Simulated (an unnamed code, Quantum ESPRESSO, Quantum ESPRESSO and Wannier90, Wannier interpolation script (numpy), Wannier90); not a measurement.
# W: intrinsic spin Hall effect

How well does W turn a charge current into a spin current?

Method: PBE, plane waves, spinors with spin–orbit coupling; Wannier interpolation, in Quantum ESPRESSO and Wannier90.

### 1. Set-up

It takes space group Im-3m (No. 229, cubic). Conventional cell: a = 3.165 Å, b = 3.165 Å, c = 3.165 Å, α = 90.00°, β = 90.00°, γ = 90.00°. W has 8 W at 2.74 Å nearest.

The cell is taken from the Crystallography Open Database. 

### 2. SCF on spinors

Without spin–orbit coupling the spin Hall conductivity of a non-magnetic crystal vanishes, so the run uses two-component states. It also sets the energy scale for the windows of the Wannier step.

Contents of scf.in:

```
&control
  calculation = 'scf', prefix = 'w', outdir = './tmp', pseudo_dir = './pseudo'
/
&system
  ibrav = 0, nat = 1, ntyp = 1
  ecutwfc = 63
  occupations = 'smearing', smearing = 'fd', degauss = 0.003675
  nbnd = 29
  noncolin = .true., lspinorb = .true.
/
&electrons
  conv_thr = 1e-09, mixing_beta = 0.4, mixing_mode = 'plain', electron_maxstep = 100
/
CELL_PARAMETERS angstrom
 -1.58234500 1.58234500 1.58234500
 1.58234500 -1.58234500 1.58234500
 1.58234500 1.58234500 -1.58234500
ATOMIC_SPECIES
 W 1.0 W.upf
ATOMIC_POSITIONS crystal
 W 0.00000000 0.00000000 0.00000000
K_POINTS automatic
 9 9 9 0 0 0
```

The run is started by

```
OMP_NUM_THREADS=1 mpirun -n 2 pw.x -nk 2 -in scf.in > scf.out
```

The program printed:

```text
[excerpt: banner, timings and solver notes left out]
Program PWSCF v.7.5 starts
     bravais-lattice index     =            0
     lattice parameter (alat)  =       5.1792  a.u.
     unit-cell volume          =     106.9449 (a.u.)^3
     number of atoms/cell      =            1
     number of atomic types    =            1
     number of electrons       =        14.00
     number of Kohn-Sham states=           29
     kinetic-energy cutoff     =      63.0000  Ry
     charge density cutoff     =     252.0000  Ry
     scf convergence threshold =      1.0E-09
     mixing beta               =       0.4000
     number of iterations used =            8  plain     mixing
     Exchange-correlation= PBE
                           (   1   4   3   4   0   0   0)
     Non magnetic calculation with spin-orbit
     celldm(1)=   5.179176  celldm(2)=   0.000000  celldm(3)=   0.000000
     celldm(4)=   0.000000  celldm(5)=   0.000000  celldm(6)=   0.000000
     crystal axes: (cart. coord. in units of alat)
               a(1) = (  -0.577350   0.577350   0.577350 )
               a(2) = (   0.577350  -0.577350   0.577350 )
               a(3) = (   0.577350   0.577350  -0.577350 )
     reciprocal axes: (cart. coord. in units 2 pi/alat)
               b(1) = ( -0.000000  0.866025  0.866025 )
               b(2) = (  0.866025 -0.000000  0.866025 )
               b(3) = (  0.866025  0.866025  0.000000 )
     PseudoPot. # 1 for W  read from file:
     ./pseudo/W.upf
     Pseudo is Norm-conserving + core correction, Zval = 14.0
     Generated using ONCVPSP code by D. R. Hamann
     atomic species   valence    mass     pseudopotential
     W                14.00     1.00000     W ( 1.00)
     48 Sym. Ops., with inversion, found
   Cartesian axes
     site n.     atom                  positions (alat units)
         1        W      tau(   1) = (   0.0000000   0.0000000   0.0000000  )
     number of k points=    35  Fermi-Dirac smearing, width (Ry)=  0.0037
                       cart. coord. in units 2pi/alat
        k(    1) = (   0.0000000   0.0000000   0.0000000), wk =   0.0013717
        k(    2) = (   0.0962250   0.0962250   0.0000000), wk =   0.0164609
        k(    3) = (   0.1924501   0.1924501   0.0000000), wk =   0.0164609
        k(    4) = (   0.2886751   0.2886751   0.0000000), wk =   0.0164609
        k(    5) = (   0.3849002   0.3849002   0.0000000), wk =   0.0164609
        k(    6) = (   0.1924501   0.0962250   0.0962250), wk =   0.0329218
        k(    7) = (   0.2886751   0.1924501   0.0962250), wk =   0.0658436
        k(    8) = (   0.3849002   0.2886751   0.0962250), wk =   0.0658436
[... cut ...]
    26.9778  26.9778  31.3535  31.3535  32.2615  32.2615  35.2067  35.2067
    41.9508  41.9508  43.2323  43.2323  46.0331
          k =-0.0000-0.0000 0.5774 (   884 PWs)   bands (ev):
   -51.2072 -51.2072 -22.8285 -22.8285 -13.2726 -13.2726 -13.1147 -13.1147
    18.0362  18.0362  18.1026  18.1026  23.0875  23.0875  23.7672  23.7672
    25.6535  25.6535  26.6553  26.6553  36.9465  36.9465  38.5783  38.5783
    38.8724  38.8724  44.1376  44.1376  47.9845
          k = 0.0000-0.0962 0.6736 (   898 PWs)   bands (ev):
   -51.1828 -51.1828 -22.8827 -22.8827 -13.3924 -13.3924 -13.1854 -13.1854
    17.4734  17.4734  17.7546  17.7546  23.5880  23.5880  24.3283  24.3283
    27.4905  27.4905  29.0721  29.0721  33.4967  33.4967  35.2601  35.2601
    41.3046  41.3046  44.3310  44.3310  45.4642
          k =-0.7698-0.0962-0.0962 (   895 PWs)   bands (ev):
   -51.1713 -51.1713 -22.9068 -22.9068 -13.4154 -13.4154 -13.2476 -13.2476
    17.2731  17.2731  17.3238  17.3238  23.7799  23.7799  26.7054  26.7054
    26.7195  26.7195  31.0608  31.0608  32.5073  32.5073  32.7073  32.7073
    41.8042  41.8042  44.5341  44.5350  44.6233
          k = 0.0000 0.0000 0.7698 (   880 PWs)   bands (ev):
   -51.1603 -51.1603 -22.9288 -22.9288 -13.3821 -13.3821 -13.3578 -13.3578
    16.8777  16.8777  16.9566  16.9566  26.1370  26.1370  26.7871  26.7871
    27.5955  27.5955  29.4788  29.4788  31.8689  31.8689  33.0054  33.0054
    39.6884  39.6884  45.1694  45.1697  45.5828
     the Fermi energy is    22.6628 ev
!    total energy              =    -152.00260004 Ry
     estimated scf accuracy    <          1.7E-11 Ry
     smearing contrib. (-TS)   =      -0.00064733 Ry
     internal energy E=F+TS    =    -152.00195271 Ry
     The total energy is F=E-TS. E is the sum of the following terms:
     one-electron contribution =     -15.53135247 Ry
     hartree contribution      =      16.06481704 Ry
     xc contribution           =     -33.26411938 Ry
     ewald contribution        =    -119.27129789 Ry
     convergence has been achieved in   9 iterations
     XML data file, charge density, pseudopotentials, collected wavefunctions
     Called by init_run:
     Called by electrons:
     Called by c_bands:
     Called by *egterg:
     Called by h_psi:
                                        0.00s GPU  (     738 calls)
     General routines
     Parallel routines
=------------------------------------------------------------------------------=
   JOB DONE.
=------------------------------------------------------------------------------=
=------------------------------------------------------------------------------=
   JOB DONE.
=------------------------------------------------------------------------------=
```

Elapsed: 16 s, on 2 MPI ranks of Arm Neoverse V2, shared host; 31 s of CPU time.

This step gave:

| Property | Result |
| --- | --- |
| Fermi energy | 22.66 eV |

The run, held to time reversal, converged; its Fermi energy lies at 22.66 eV on this program's zero.

### 3. Reference path

A path that lies mostly off the mesh serves as the test of the interpolation.

Contents of bands.in:

```
&control
  calculation = 'bands', prefix = 'w', outdir = './tmp', pseudo_dir = './pseudo', verbosity = 'low'
/
&system
  ibrav = 0, nat = 1, ntyp = 1
  ecutwfc = 63
  occupations = 'smearing', smearing = 'fd', degauss = 0.003675
  nbnd = 29
  noncolin = .true., lspinorb = .true.
/
&electrons
  conv_thr = 1e-09, mixing_beta = 0.4, mixing_mode = 'plain', electron_maxstep = 100, diago_full_acc = .true.
/
CELL_PARAMETERS angstrom
 -1.58234500 1.58234500 1.58234500
 1.58234500 -1.58234500 1.58234500
 1.58234500 1.58234500 -1.58234500
ATOMIC_SPECIES
 W 1.0 W.upf
ATOMIC_POSITIONS crystal
 W 0.00000000 0.00000000 0.00000000
K_POINTS crystal_b
6
 0.00000000 0.00000000 0.00000000 10
 0.50000000 -0.50000000 0.50000000 10
 0.00000000 -0.00000000 0.50000000 10
 0.00000000 0.00000000 0.00000000 10
 0.25000000 0.25000000 0.25000000 10
 0.50000000 -0.50000000 0.50000000 10
```

The run is started by

```
OMP_NUM_THREADS=1 mpirun -n 2 pw.x -nk 2 -in bands.in > bands.out
```

The program printed:

```text
[excerpt: banner, timings and solver notes left out]
[banner, memory and clock lines left out]
     bravais-lattice index     =            0
     lattice parameter (alat)  =       5.1792  a.u.
     unit-cell volume          =     106.9449 (a.u.)^3
     number of atoms/cell      =            1
     number of atomic types    =            1
     number of electrons       =        14.00
     number of Kohn-Sham states=           29
     kinetic-energy cutoff     =      63.0000  Ry
     charge density cutoff     =     252.0000  Ry
     Exchange-correlation= PBE
[...]
27.7263  27.7263  29.8001  29.8001  31.8666  31.8666  32.0082  32.0082
    39.4301  39.4301  45.4908  45.4908  45.5193
          k = 0.0000 0.8660 0.0000 (   904 PWs)   bands (ev):
   -51.1541 -51.1541 -22.9415 -22.9415 -13.3913 -13.3913 -13.3913 -13.3913
    16.7214  16.7214  16.7214  16.7214  27.5258  27.5258  27.5258  27.5258
    28.2505  28.2505  28.9965  28.9965  31.5846  31.5846  31.5846  31.5846
    38.7107  38.7107  45.7922  45.7922  45.7922
     XML data file, pseudopotentials, collected wavefunctions
                                        0.00s GPU  (    1212 calls)
                                        0.00s GPU  (    1212 calls)
```

The job ended after 17 s (2 MPI ranks; 34 s of CPU time).

### 4. Non-self-consistent run

This interface needs every point of a uniform mesh, without symmetry, and many empty states for the outer window.

Contents of nscf.in:

```
&control
  calculation = 'nscf', prefix = 'w', outdir = './tmp', pseudo_dir = './pseudo', verbosity = 'low'
/
&system
  ibrav = 0, nat = 1, ntyp = 1
  ecutwfc = 63
  occupations = 'smearing', smearing = 'fd', degauss = 0.003675
  nbnd = 46
  noncolin = .true., lspinorb = .true.
  nosym = .true., noinv = .true.
/
&electrons
  conv_thr = 1e-09, mixing_beta = 0.4, mixing_mode = 'plain', electron_maxstep = 100, diago_full_acc = .true.
/
CELL_PARAMETERS angstrom
 -1.58234500 1.58234500 1.58234500
 1.58234500 -1.58234500 1.58234500
 1.58234500 1.58234500 -1.58234500
ATOMIC_SPECIES
 W 1.0 W.upf
ATOMIC_POSITIONS crystal
 W 0.00000000 0.00000000 0.00000000
K_POINTS crystal
216
 0.0000000000 0.0000000000 0.0000000000 0.00462963
 0.0000000000 0.0000000000 0.1666666667 0.00462963
 0.0000000000 0.0000000000 0.3333333333 0.00462963
 ... (the rest of the uniform mesh)
```

The run is started by

```
OMP_NUM_THREADS=1 mpirun -n 2 pw.x -nk 2 -in nscf.in > nscf.out
```

The program printed:

```text
[excerpt: banner, timings and solver notes left out]
[banner, memory and clock lines left out]
     bravais-lattice index     =            0
     lattice parameter (alat)  =       5.1792  a.u.
     unit-cell volume          =     106.9449 (a.u.)^3
     number of atoms/cell      =            1
     number of atomic types    =            1
     number of electrons       =        14.00
     number of Kohn-Sham states=           46
     kinetic-energy cutoff     =      63.0000  Ry
     charge density cutoff     =     252.0000  Ry
[...]
Dense  grid:     7155 G-vectors     FFT dimensions: (  27,  27,  27)
     The potential is recalculated from file :
     ./tmp/w.save/charge-density
     Starting wfcs are   20 randomized atomic wfcs +   26 random wfcs
     Band Structure Calculation
     End of band structure calculation
     Number of k-points >= 100: set verbosity='high' to print the bands.
     the Fermi energy is    22.7843 ev
     (compare with:    22.6628 eV, computed in scf)
     XML data file, pseudopotentials, collected wavefunctions
                                        0.00s GPU  (    5129 calls)
                                        0.00s GPU  (    5129 calls)
```

Wall time 2.4 min (2 MPI ranks); 4.8 min of CPU time.

### 5. Overlaps, projections and spin matrices

Overlaps between neighbouring points give spreads and the position operator; the spin matrices serve the spin current.

Contents of pw2wan.in:

```
&inputpp
  outdir = './tmp', prefix = 'w', seedname = 'w'
  write_mmn = .true., write_amn = .true., write_spn = .true., spn_formatted = .true.
/
```

The run is started by

```
OMP_NUM_THREADS=1 mpirun -n 2 pw2wannier90.x -in pw2wan.in > pw2wannier90.out
```

The program printed:

```text
[excerpt: banner, timings and solver notes left out]
[banner, memory and clock lines left out]
     Reading nscf_save data
     ./tmp/w.save/
     IMPORTANT: XC functional enforced from input :
     Exchange-correlation= PBE
                           (   1   4   3   4   0   0   0)
     Any further DFT definition will be discarded
     Please, verify this is what you really want
     Reading collected, re-writing distributed wavefunctions
      Spin CASE ( non-collinear )
  Wannier mode is: standalone
  -----------------
  *** Reading nnkp
  -----------------
[...]
0.000000    0.000000    0.000000  1  1  1    1.000000
[... cut ...]
  *** Compute  A projections
  Number of local k points =      216
  AMN calculated
  ---------------
  *** Compute  M
  ---------------
  Number of local k points =      216
  MMN calculated
  ------------------
  *** Compute  Spin
  ------------------
  Number of local k points =      216
  SPIN calculated
  *** Orbital terms are not computed
  *** SHC terms are not computed
  ----------------
  *** Write bands
  ----------------
  *** Plot info is not printed
  *** Parity info is not printed
  ------------
  *** Stop pp
  ------------
     Internal routines:
     Internal routines:
```

Wall time 31 s (2 MPI ranks).

### 6. Wannier90

The subspace is chosen for smoothness across the zone with the frozen states kept; with no localisation steps the functions are the projections of the trial orbitals on that subspace.

Contents of w.win:

```
num_wann = 18
num_bands = 38
exclude_bands = 1-8
dis_win_max = 64.8
dis_froz_max = 25.66
dis_num_iter = 40
dis_conv_tol = 1e-7
dis_mix_ratio = 0.8
num_iter = 0
conv_tol = 1e-6
conv_window = 4
num_print_cycles = 50
guiding_centres = true
spinors = true
spn_formatted = true
write_u_matrices = true
begin projections
f=0.000000,0.000000,0.000000:s;p;d
end projections
begin unit_cell_cart
ang
 -1.58234500 1.58234500 1.58234500
 1.58234500 -1.58234500 1.58234500
 1.58234500 1.58234500 -1.58234500
end unit_cell_cart
begin atoms_frac
W 0.00000000 0.00000000 0.00000000
end atoms_frac
mp_grid = 6 6 6
begin kpoints
 0.0000000000 0.0000000000 0.0000000000
 0.0000000000 0.0000000000 0.1666666667
 0.0000000000 0.0000000000 0.3333333333
 ... (the rest of the uniform mesh)
end kpoints
```

The run is started by

```
OMP_NUM_THREADS=1 mpirun -n 2 wannier90.x w > wannier90.out
```

The program printed:

```text
[excerpt: banners, tables of k-points and intermediate centres left out]
                                    SYSTEM
                                    ------
                              Lattice Vectors (Ang)
                    a_1    -1.582345   1.582345   1.582345
                    a_2     1.582345  -1.582345   1.582345
                    a_3     1.582345   1.582345  -1.582345
                   Unit Cell Volume:      15.84760  (Ang^3)
                        Reciprocal-Space Vectors (Ang^-1)
                    b_1     0.000000   1.985403   1.985403
                    b_2     1.985403   0.000000   1.985403
                    b_3     1.985403   1.985403   0.000000
 *----------------------------------------------------------------------------*
 |   Site       Fractional Coordinate          Cartesian Coordinate (Ang)     |
 +----------------------------------------------------------------------------+
 | w    1   0.00000   0.00000   0.00000   |    0.00000   0.00000   0.00000    |
 *----------------------------------------------------------------------------*
                                ------------
                                K-POINT GRID
                                ------------
[... cut ...]
 Final State
  WF centre and spread    1  (  0.000000, -0.000000, -0.000000 )     2.10177680
  WF centre and spread    2  ( -0.000000, -0.000000,  0.000000 )     2.10177680
  WF centre and spread    3  (  0.000000, -0.000000,  0.000000 )     2.26612442
  WF centre and spread    4  ( -0.000000, -0.000000,  0.000000 )     2.26612442
  WF centre and spread    5  (  0.000000, -0.000000, -0.000000 )     2.26623288
  WF centre and spread    6  (  0.000000, -0.000000,  0.000000 )     2.26623289
  WF centre and spread    7  ( -0.000000, -0.000000, -0.000000 )     2.26623289
  WF centre and spread    8  ( -0.000000,  0.000000, -0.000000 )     2.26623288
  WF centre and spread    9  (  0.000000,  0.000000,  0.000000 )     1.16642723
  WF centre and spread   10  ( -0.000000,  0.000000, -0.000000 )     1.16642723
  WF centre and spread   11  ( -0.000000, -0.000000, -0.000000 )     1.01160159
  WF centre and spread   12  ( -0.000000,  0.000000,  0.000000 )     1.01160159
  WF centre and spread   13  ( -0.000000, -0.000000, -0.000000 )     1.01160159
  WF centre and spread   14  ( -0.000000,  0.000000,  0.000000 )     1.01160159
  WF centre and spread   15  ( -0.000000,  0.000000, -0.000000 )     1.16642973
  WF centre and spread   16  ( -0.000000,  0.000000, -0.000000 )     1.16642973
  WF centre and spread   17  (  0.000000,  0.000000, -0.000000 )     1.01160275
  WF centre and spread   18  ( -0.000000, -0.000000,  0.000000 )     1.01160275
  Sum of centres and spreads (  0.000000, -0.000000,  0.000000 )    28.53605973
         Spreads (Ang^2)       Omega I      =    16.694801630
        ================       Omega D      =     0.002885651
                               Omega OD     =    11.838372451
    Final Spread (Ang^2)       Omega Total  =    28.536059733
 Writing checkpoint file w.chk... done
 *---------------------------------------------------------------------------*
 |                               PLOTTING                                    |
 *---------------------------------------------------------------------------*
 *===========================================================================*
 *===========================================================================*
 All done: wannier90 exiting
```

Wannier90's subspace iteration was stopped at its cap, which is common practice; the check of the interpolation is the first test of the model.

Read from the output:

* gauge-invariant spread: 16.69 Å²
* diagonal spread: 0.002886 Å²
* off-diagonal spread: 11.84 Å²
* total spread: 28.54 Å²

[end of part 1 of 3]

[Logs and program files are shortened in this print: banners, set-up blocks, solver, clock and traceback lines can be left out without a mark of their own.]

[Logs are printed without paths, hosts, clocks, repeated set-up lines and the standing remarks that a program may print on its own settings, such as how far it seeks lower states.]

[Hosts, paths, dates, database ids (printed as entryN), source tags and the programs' standing remarks are cut or masked in the printed files.]

[Where a cell is said to come from a database of computed structures, the database is the Materials Project.]

[Lattice constants of own cells that a recipe calls measured were typed without a cited source.]
